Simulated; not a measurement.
# A convergence test on AlP (F-43m): k mesh of the density

Wanted: the cheapest k mesh of the density that holds the PBE gap of AlP (F-43m).

Main program and level: unnamed code; DFT, PBE, plane waves, PAW; PAW set soft_1.

## 1. The structure

It takes space group F-43m (No. 216, cubic). The conventional cell has a = 5.473 Å, b = 5.473 Å, c = 5.473 Å, α = 90.00°, β = 90.00°, γ = 90.00°. Al has 4 P at 2.37 Å nearest. P has 4 Al at 2.37 Å nearest. Farther neighbours are not listed.

The cell and positions are those that the Materials Project relaxed with its own functionals (PBE, PBE+U or r2SCAN), kept fixed.

## 2. k mesh of the density: 2×2×2

Input file input.yaml:

```yaml
crystal:
  lattice:
    - [0.0, 2.736483713, 2.736483713]
    - [2.736483713, 0.0, 2.736483713]
    - [2.736483713, 2.736483713, 0.0]
  atoms:
    - { symbol: Al, position: [0.0, 0.0, 0.0] }
    - { symbol: P, position: [0.75, 0.75, 0.75] }
kpoints:
  mp_grid: { grid: [2, 2, 2] }
  band_path:
    path:
      - [0.0, 0.0, 0.0]
      - [-0.5, -0.5, 0.0]
      - [-0.375, -0.375, 0.25]
      - [-0.375, 0.0, 0.375]
      - [0.0, 0.0, 0.5]
      - [-0.5, -0.25, 0.25]
    npoints: 1
hamiltonian:
  xc: pbe
  pseudopotentials: { kind: paw, paw: { folder: soft_1 } }
scf:
  occupations: { method: fixed }
  n_extra_bands: 4
output:
  eigenvalues: true
```

Launch:

```bash
$ dft run input.yaml --threads 3 --pin off --max-ram 92160MiB --backend cuda --events-out ev --progress --plain --runs-dir out --devices 1 --max-vram 13GiB
```

Numbers of over 12 decimals in the logs are rounded to 6 here.

Output:

```text
scf.n_extra_bands = 4 over 4 filled bands (N_el = 8.0): the run solves 8 bands
GPUs: using 1 of 1 available (devices: 1).
Engine: dft, x86_64-unknown-linux-gnu
Pseudopotentials: kind: paw
Pseudopotential: Al, paw, valence charge 3, recommended cutoff 420 eV (normal), soft_1/Al.paw
Pseudopotential: P, paw, valence charge 5, recommended cutoff 420 eV (normal), soft_1/P.paw
Functional definition: PBE
  parameter kappa = 0.804
  parameter beta = 0.066725
  exchange = pbe_x(kappa = kappa, mu = beta*pi^2/3)
  correlation = pbe_c(beta = beta)
device memory: the entry about to start is reckoned to put 1.2 GiB on a device that reports 51.0 GiB free (of which the cap on the GPU budget leaves the run 13.0 GiB)
GPU FFT provider: cuFFT
GPU libraries: cuBLAS 13.8.2, cuFFT 12.4.0, cuSOLVER 12.3.4
Crystal: 2 atoms, lattice volume = 40.983 Å³
Basis set: ecut = 420 eV, 821 PW (Γ)
Bands: 8, of which v1, the nominal top of the filled ones, is band 4 counted from 1 (3 counted from 0)
Symmetry: 24 space group operations
Space group: F-43m (ITA 216), of the structure as read, at distance tolerance 3.4e-5 Å
k-points: 3 of 8
Non-local potential: Al, projectors of the file, l = 0: 2, l = 1: 2, l = 2: 1
Non-local potential: P, projectors of the file, l = 0: 2, l = 1: 2, l = 2: 1
PAW form: soft (Blöchl's): semilocal exchange-correlation on the pseudo side does not see the compensation charge
PAW one-centre angular grid: Al, 110 points (default); XC on 64 Gauss nodes
PAW one-centre angular grid: P, 110 points (default); XC on 64 Gauss nodes
Initial density: superposition of atomic densities (chi_scale 0.1, normalization cell, long waves kept (reshape's long-wave potential 0.00 eV rms))
Initial wavefunctions: pseudopotential atomic-orbital guess
GPU buffer pool allocated for 19683 grid points (all kernels)
GPU transforms: local potential and band sums: pruned to the plane-wave sphere, on 25×25×25
Functional: x = pbe(κ = 0.804, μ = 0.219515), c = pbe(β = 0.066725)
SCF iter   1: F=—  HF=-1293.168602 eV  |F-HF|=—  |Δ(HF+E_count)|=         —  Δρ=5.73e-2  dr2=1.96e0  ethr=3.10e-3  ⟨swp⟩=5.3  Hψ=181  notcnv=0  defer=3
preconditioner: auto → none  [insulator: Δε(μ)=2.162 eV  Ē_g=10.082 eV  n_scr=8 (ndim 8)  ℏωp=16.4 eV  f_vac=0.000  ε∞_Penn≈3.6]
SCF iter   2: F=—  HF=-1292.636666 eV  |F-HF|=—  |Δ(HF+E_count)|=   5.32e-1  Δρ=2.42e-2  dr2=1.83e-1  ethr=3.10e-3  ⟨swp⟩=3.0  Hψ=77  notcnv=0  defer=3
SCF iter   3: F=—  HF=-1292.621686 eV  |F-HF|=—  |Δ(HF+E_count)|=   1.50e-2  Δρ=8.23e-3  dr2=2.35e-2  ethr=2.28e-3  ⟨swp⟩=2.0  Hψ=31  notcnv=0  defer=4
SCF iter   4: F=—  HF=-1292.623697 eV  |F-HF|=—  |Δ(HF+E_count)|=   2.01e-3  Δρ=8.42e-4  dr2=2.15e-4  ethr=2.93e-4  ⟨swp⟩=3.0  Hψ=45  notcnv=0  defer=3
SCF iter   5: F=—  HF=-1292.623826 eV  |F-HF|=—  |Δ(HF+E_count)|=   1.29e-4  Δρ=9.06e-5  dr2=4.21e-6  ethr=2.69e-6  ⟨swp⟩=3.0  Hψ=46  notcnv=0  defer=3
SCF iter   6: F=—  HF=-1292.623720 eV  |F-HF|=—  |Δ(HF+E_count)|=   1.06e-4  Δρ=2.36e-5  dr2=1.23e-7  ethr=5.26e-8  ⟨swp⟩=2.7  Hψ=35  notcnv=0  defer=1
SCF iter   7: F=-1292.623720 eV  HF=-1292.623720 eV  |F-HF|=1.13e-9  |Δ(HF+E_count)|=   1.66e-7  Δρ=2.17e-6  dr2=1.11e-9  ethr=1.25e-9  ⟨swp⟩=5.0  Hψ=169  notcnv=0
SCF 1 converged in 7 iterations: F = -1292.623720 eV  dr2 = 1.11e-9
[...]
device memory: the entry about to start is reckoned to put 0.7 GiB on a device that reports 47.6 GiB free (of which the cap on the GPU budget leaves the run 13.0 GiB)
NSCF: frozen V_eff on 6 k-points
SCF converged after 7 iterations
Free energy (F): -1292.623720 eV
Harris-Foulkes:  -1292.623720 eV  (|F-HF|=1.13e-9)
Internal energy: -1292.623720 eV  (E = F + TS)
E sigma→0 (E₀):  -1292.623720 eV
Fermi energy:    5.321735 eV
--- Per-component energies (eV) ---
  E_band       = 8.555438
  E_kinetic    = 96.910520
  E_local      = -82.932528  (includes V_loc(G=0)·N_el)
  E_nonlocal   = 41.911998
  E_hartree    = 27.852906
  E_xc         = -111.957867
  E_vxc        = -91.873000  (∫ρ·V_xc dr)
  E_paw        = -1027.688811  (= ΣΔE_a)
  E_vpaw       = -11.167310  (= ΣTr[D̂ρ^β])
  E_aug_tail   = -0.000002  (compensation charges beyond the density's cutoff)
  E_ewald      = -236.719938
  E_smearing   = -0.000000  (= −TS)
  E_closure    = -0.000000  (closes the sum)
  Σ components = -1292.623720   (vs F -1292.623720, Δ=0.00e0)
--- Band table (eV) ---
  k-point 0: bands = ["-6.1789", "5.3217", "5.3217", "5.3217", "8.5341", "9.6518", "9.6518", "9.6518"]
  k-point 1: bands = ["-4.4563", "-0.3202", "4.5310", "4.5310", "7.9713", "9.9146", "9.9146", "13.4707"]
  k-point 2: bands = ["-3.7643", "-0.1148", "3.1552", "3.1552", "6.7190", "7.6126", "16.1883", "16.1883"]
```

Run time: 6.4 s. Hardware: 1 × NVIDIA H100 80GB HBM3 (shared by 6 runs) with 3 threads of AMD EPYC 7R13 (Zen 3), shared host; peak memory 0.84 GiB; 2.5 s of CPU time.

Reading the cycles: dr2 is the Hartree energy of the density residual (eV), the measure of convergence; HF is the Harris–Foulkes estimate of the energy, which meets the free energy F at convergence.

Numbers from this step:

```
gap                  : 1.397 eV
valence top at       : Γ
conduction bottom at : X
least direct gap     : 3.212 eV
```

The gap is indirect, with the least direct gap 1.82 eV higher.

## 3. k mesh of the density: 4×4×4

Edit input.yaml of step 2 so:

```diff
@@ -9,3 +9,3 @@
 kpoints:
-  mp_grid: { grid: [2, 2, 2] }
+  mp_grid: { grid: [4, 4, 4] }
   band_path:
```

Output:

```text
[...]
GPUs: using 1 of 1 available (devices: 1).
[...]
GPU FFT provider: cuFFT
GPU libraries: cuBLAS 13.8.2, cuFFT 12.4.0, cuSOLVER 12.3.4
Crystal: 2 atoms, lattice volume = 40.983 Å³
Basis set: ecut = 420 eV, 821 PW (Γ)
Bands: 8, of which v1, the nominal top of the filled ones, is band 4 counted from 1 (3 counted from 0)
[... 1 set-up line as in the run before ...]
[...]
SCF 1 converged in 6 iterations: F = -1294.346462 eV  dr2 = 5.63e-8
[...]
NSCF: frozen V_eff on 6 k-points
SCF converged after 6 iterations
Free energy (F): -1294.346462 eV
[...]
Internal energy: -1294.346462 eV  (E = F + TS)
E sigma→0 (E₀):  -1294.346462 eV
Fermi energy:    5.002941 eV
[...]
--- Band table (eV; the first three rows and the last of 8) ---
[...]
```

Elapsed: 7.6 s, on 1 × NVIDIA H100 80GB HBM3 (shared by 6 runs) with 3 threads; peak memory 0.83 GiB.

Numbers from this step:

* gap: 1.571 eV
* valence top at: Γ
* conduction bottom at: X
* least direct gap: 3.242 eV

The gap is 1.571 eV, +0.174 eV from the run before at this level.

## 4. k mesh of the density: 8×8×8 (the default)

input.yaml, the sections that differ from step 3:

```yaml
kpoints:
  mp_grid: { grid: [8, 8, 8] }
  band_path:
    path:
      - [[0.0, 0.0, 0.0], [-0.5, -0.5, 0.0], [-0.375, -0.375, 0.25]]
      - [[-0.375, 0.0, 0.375], [0.0, 0.0, 0.0], [0.0, 0.0, 0.5], [-0.5, -0.25, 0.25], [-0.5, -0.5, 0.0]]
    npoints: 10
scf:
  occupations: { method: fermi_dirac, width: 0.02 }
  n_extra_bands: 4
output:
  eigenvalues: true
  write_density: true
  write_potential: true
  elf: true
  volumetric_format: npy
# crystal, hamiltonian: as in step 3
```

Output:

```text
[...]
GPUs: using 1 of 1 available (devices: 1).
[...]
GPU FFT provider: cuFFT
GPU libraries: cuBLAS 13.8.2, cuFFT 12.4.0, cuSOLVER 12.3.4
Crystal: 2 atoms, lattice volume = 40.983 Å³
Basis set: ecut = 420 eV, 821 PW (Γ)
Bands: 8, of which v1, the nominal top of the filled ones, is band 4 counted from 1 (3 counted from 0)
[... 1 set-up line as in the run before ...]
[...]
SCF 1 converged in 6 iterations: F = -1294.441095 eV  dr2 = 3.87e-8
[...]
NSCF: frozen V_eff on 62 k-points, pencils in batches of 32, up to order 40
SCF converged after 6 iterations
Free energy (F): -1294.441095 eV
[...]
Internal energy: -1294.441095 eV  (E = F + TS)
E sigma→0 (E₀):  -1294.441095 eV
Fermi energy:    5.762080 eV
[...]
--- Band table (eV; the first three rows and the last of 29) ---
[...]
```

The job ended after 6.3 s (1 × NVIDIA H100 80GB HBM3 (shared by 6 runs) with 3 threads; peak memory 0.87 GiB; 3 s of CPU time).

Numbers from this step:

```yaml
gap: 1.595 eV
valence_top_at: Γ
conduction_bottom_at: X
least_direct_gap: 3.248 eV
```

The gap is 1.595 eV, +0.024 eV from the run before at this level.

## 5. k mesh of the density: 10×10×10

input.yaml, the sections that differ from step 4:

```yaml
kpoints:
  mp_grid: { grid: [10, 10, 10] }
  band_path:
    path:
      - [0.0, 0.0, 0.0]
      - [-0.5, -0.5, 0.0]
      - [-0.375, -0.375, 0.25]
      - [-0.375, 0.0, 0.375]
      - [0.0, 0.0, 0.5]
      - [-0.5, -0.25, 0.25]
    npoints: 1
scf:
  occupations: { method: fixed }
  n_extra_bands: 4
output:
  eigenvalues: true
# crystal, hamiltonian: as in step 4
```

Output:

```text
[...]
GPUs: using 1 of 1 available (devices: 1).
[...]
GPU FFT provider: cuFFT
GPU libraries: cuBLAS 13.8.2, cuFFT 12.4.0, cuSOLVER 12.3.4
Crystal: 2 atoms, lattice volume = 40.983 Å³
Basis set: ecut = 420 eV, 821 PW (Γ)
Bands: 8, of which v1, the nominal top of the filled ones, is band 4 counted from 1 (3 counted from 0)
[... 1 set-up line as in the run before ...]
[...]
SCF 1 converged in 6 iterations: F = -1294.441930 eV  dr2 = 7.45e-8
[...]
SCF converged after 6 iterations
Free energy (F): -1294.441930 eV
[...]
Internal energy: -1294.441930 eV  (E = F + TS)
E sigma→0 (E₀):  -1294.441930 eV
Fermi energy:    4.963679 eV
[...]
--- Band table (eV; the first three rows and the last of 47) ---
[...]
```

The job ended after 5 s (1 × NVIDIA H100 80GB HBM3 (shared by 6 runs) with 3 threads; peak memory 0.85 GiB; 2.9 s of CPU time).

Numbers from this step:

```
gap                  : 1.596 eV
valence top at       : Γ
conduction bottom at : X
least direct gap     : 3.248 eV
```

The gap is 1.596 eV, as in the run before at this level.

## 6. The series

Differences are against the last row; a negative gap means that bands overlap, and a run with a band path holds that path's time. Times are wall times on 1 × NVIDIA H100 80GB HBM3 (shared by 6 runs) with 3 threads of AMD EPYC 7R13 (Zen 3), shared host, good to a factor of about two.

| k mesh of the density | gap (eV) | direct gap (eV) | gap error (eV) | energy error (meV/atom) | irreducible k | time |
| --- | --- | --- | --- | --- | --- | --- |
| 2×2×2 | 1.397 | 3.212 | −0.199 | +909.1 | 3 | 6.4 s |
| 4×4×4 | 1.571 | 3.242 | −0.025 | +47.7 | 8 | 7.6 s |
| 8×8×8 | 1.595 | 3.248 | −0.0005 | +0.4 | 29 | 6.3 s |
| 10×10×10 | 1.596 | 3.248 | +0.000 | +0.0 | 47 | 5 s |

## 7. What came out

```
2×2×2    : 1.397 eV
4×4×4    : 1.571 eV
8×8×8    : 1.595 eV
10×10×10 : 1.596 eV
```

In words: The gap holds to 0.02 eV from 8×8×8 on. At 2×2×2 the gap is off by −0.199 eV and the energy by +909 meV/atom. The gap is read over the mesh and added points near the edges, so meshes differ mainly through the density and, for a hybrid, the exchange operator.

[Paths, hosts, dates, memory and timing lines, banners, echoed tables and standing remarks are left out of the program output.]

[Logs are printed without paths, hosts, clocks, repeated set-up lines and the standing remarks that a program may print on its own settings, such as how far it seeks lower states.]

[Runs of the session that timed out or met a known fault of the program may be left out.]

[Cells called generated may have been cut or substituted from an entry of the Crystallography Open Database or the Materials Project.]

[Hosts, paths, dates, database ids (printed as entryN), source tags and the programs' standing remarks are cut or masked in the printed files.]
